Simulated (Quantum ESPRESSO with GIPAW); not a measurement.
**15N and 73Ge NMR of Ge3N4, calculated**

Aim: the magnetic shielding of every site in Ge3N4.

Main program and level: Quantum ESPRESSO with GIPAW 8.0dev (patched build); DFT, PBEsol, plane-wave PAW (pslibrary 1.0.0 recipes), scalar-relativistic, GIPAW; a patched development version of the program.

## (1) Set-up

The structure is hexagonal, space group P6_3/m (No. 176). The conventional cell has a = 8.051 Å, b = 8.051 Å, c = 3.084 Å, α = 90.00°, β = 90.00°, γ = 120.00°. Nearest to Ge lie 4 N at 1.83 to 1.85 Å. Nearest to N lie 3 Ge at 1.84 to 1.85 Å. Nearest to N lie 3 Ge at 1.83 Å. Farther neighbours and most contacts between anions are not listed.

As a file:

```cif
data_structure
_symmetry_space_group_name_H-M 'P6_3/m'
_symmetry_Int_Tables_number 176
_cell_length_a 8.0509
_cell_length_b 8.0509
_cell_length_c 3.0835
_cell_angle_alpha 90.000
_cell_angle_beta 90.000
_cell_angle_gamma 120.000
_cell_volume 173.09
loop_
_atom_site_label
_atom_site_type_symbol
_atom_site_symmetry_multiplicity
_atom_site_Wyckoff_symbol
_atom_site_fract_x
_atom_site_fract_y
_atom_site_fract_z
_atom_site_occupancy
Ge1 Ge 6 h 0.16904 0.76239 0.25000 1
N1 N 6 h 0.30516 0.33052 0.75000 1
N2 N 2 c 0.33333 0.66667 0.25000 1
```

The cell is a computed entry of the Materials Project; it need not be the form that is stable at ambient conditions.

This structure had its atoms relaxed beforehand (DFT, PBEsol, plane-wave PAW (pslibrary 1.0.0 recipes), Quantum ESPRESSO with GIPAW), starting from the database entry, since shieldings follow bond lengths closely.

## (2) The SCF step

The shielding is a linear response of the occupied states, which this run provides. It is converged far beyond what an energy needs, since the response uses the wavefunctions themselves. No empty states are asked for: the response is solved without them. The mesh has a spacing of 0.23 Å⁻¹ at most. The PAW files were made with ld1.x from the pslibrary 1.0.0 recipes, with GIPAW reconstruction switched on.

Input file scf.in:

```
&control
  calculation = 'scf'
  prefix = 'x'
  outdir = './tmp/'
  pseudo_dir = './'
/
&system
  ibrav = 0
  nat = 14
  ntyp = 2
  ecutwfc = 55
  ecutrho = 340
  nbnd = 62
/
&electrons
  conv_thr = 1.0d-10
  mixing_beta = 0.7
  electron_maxstep = 100
/
ATOMIC_SPECIES
  Ge 72.630 Ge.pbesol-dn-kjpaw_psl.1.0.0-gipaw.UPF
  N 14.007 N.pbesol-n-kjpaw_psl.1.0.0-gipaw.UPF
CELL_PARAMETERS angstrom
  8.05093149 0.00000000 0.00000000
  -4.02546574 6.97231119 0.00000000
  0.00000000 0.00000000 3.08352139
ATOMIC_POSITIONS crystal
  Ge 0.16904470 0.76238518 0.25000000
  Ge 0.40665952 0.16904470 0.75000000
  Ge 0.76238518 0.59334048 0.75000000
  Ge 0.23761482 0.40665952 0.25000000
  Ge 0.59334048 0.83095530 0.25000000
  Ge 0.83095530 0.23761482 0.75000000
  N 0.30515669 0.33051589 0.75000000
  N 0.33051589 0.02535920 0.25000000
  N 0.02535920 0.69484331 0.75000000
  N 0.97464080 0.30515669 0.25000000
  N 0.69484331 0.66948411 0.25000000
  N 0.66948411 0.97464080 0.75000000
  N 0.33333333 0.66666667 0.25000000
  N 0.66666667 0.33333333 0.75000000
K_POINTS automatic
  4 4 9 1 1 1
```

Started as:

```bash
$ mpirun -np 8 pw.x -nk 8 -in scf.in > scf.out
```

The log of the run:

```text
[...]
as large as its charge; the limit is 4.5
     Functions over the limit replaced by smooth ones with the moment of the charge, as mend_augmentation asks: 2
     This moves results (see INPUT_PW). Waves and levels in the save fit builds from 8.0dev_s219 on
     using ibrav=0 with symmetry is DISCOURAGED, use correct ibrav instead

     bravais-lattice index     =            0
     lattice parameter (alat)  =      15.2141  a.u.
     unit-cell volume          =    1168.0635 (a.u.)^3
     number of atoms/cell      =           14
     number of atomic types    =            2
     number of electrons       =       124.00
     number of Kohn-Sham states=           62
     kinetic-energy cutoff     =      55.0000  Ry
     charge density cutoff     =     340.0000  Ry
     scf convergence threshold =      1.0E-10
     mixing beta               =       0.7000
     number of iterations used =            8  plain     mixing
     Exchange-correlation= SLA-PW-PSX-PSC
                           (   1   4  10   8   0   0   0)
[...]
Ge               14.00    72.63000     Ge( 1.00)
     N                 5.00    14.00700     N ( 1.00)

     12 Sym. Ops., with inversion, found ( 6 have fractional translation)
[...]
number of k points=    40
[...]
Dense  grid:   123587 G-vectors     FFT dimensions: (  90,  90,  36)

     Smooth grid:    64371 G-vectors     FFT dimensions: (  72,  72,  30)

     Check: negative core charge=   -0.000005

     Initial potential from superposition of free atoms

     starting charge     123.9957, renormalised to     124.0000
     Starting wfcs are   86 randomized atomic wfcs

     Self-consistent Calculation

     iteration #  1     ecut=    55.00 Ry     beta= 0.70
     Davidson diagonalization with overlap
     ethr =  1.00E-02,  avg # of iterations =  2.0

     total energy              =   -2095.89235751 Ry
     estimated scf accuracy    <       3.85476477 Ry

     iteration #  2     ecut=    55.00 Ry     beta= 0.70
     Davidson diagonalization with overlap
     ethr =  3.11E-03,  avg # of iterations =  3.0

     total energy              =   -2097.10311895 Ry
     estimated scf accuracy    <       3.03578175 Ry

     iteration #  3     ecut=    55.00 Ry     beta= 0.70
     Davidson diagonalization with overlap
     ethr =  2.45E-03,  avg # of iterations =  2.0

     total energy              =   -2097.60148181 Ry
     estimated scf accuracy    <       0.03002440 Ry

[...]
total energy              =   -2097.62070827 Ry
[...]
iteration # 11     ecut=    55.00 Ry     beta= 0.70
     Davidson diagonalization with overlap
     ethr =  9.55E-11,  avg # of iterations =  2.0

     total energy              =   -2097.62070827 Ry
     estimated scf accuracy    <       0.00000001 Ry

     iteration # 12     ecut=    55.00 Ry     beta= 0.70
     Davidson diagonalization with overlap
     ethr =  1.02E-11,  avg # of iterations =  2.9

     End of self-consistent calculation
     [one-electron energies left out]

!    total energy              =   -2097.62070828 Ry
     total all-electron energy =    -26042.749015 Ry
     estimated scf accuracy    <          9.1E-11 Ry

     The total energy is the sum of the following terms:
     one-electron contribution =    -890.53438772 Ry
     hartree contribution      =     539.19017934 Ry
     xc contribution           =    -279.52726577 Ry
     ewald contribution        =    -721.46916651 Ry
     one-center paw contrib.   =    -745.28006761 Ry

     convergence has been achieved in  12 iterations
[...]
JOB DONE.
```

Wall time 94 s (8 MPI ranks of Arm Neoverse V1, shared host); peak memory 1.9 GiB.

It converged in 12 cycles to an estimated accuracy of 9e-11 Ry, on 40 irreducible k-points.

(Part 1 of 2 ends here.)

[Banner, clock, file and message-heading lines were taken out of the pw.x and gipaw.x logs.]

[Logs are printed without paths, hosts, clocks, repeated set-up lines and the standing remarks that a program may print on its own settings, such as how far it seeks lower states.]

[Hosts, paths, dates, database ids (printed as entryN), source tags and the programs' standing remarks are cut or masked in the printed files.]

[Where no reference line passes its bar on scatter, no shift is given, so a measured shift of this compound may stand uncompared.]
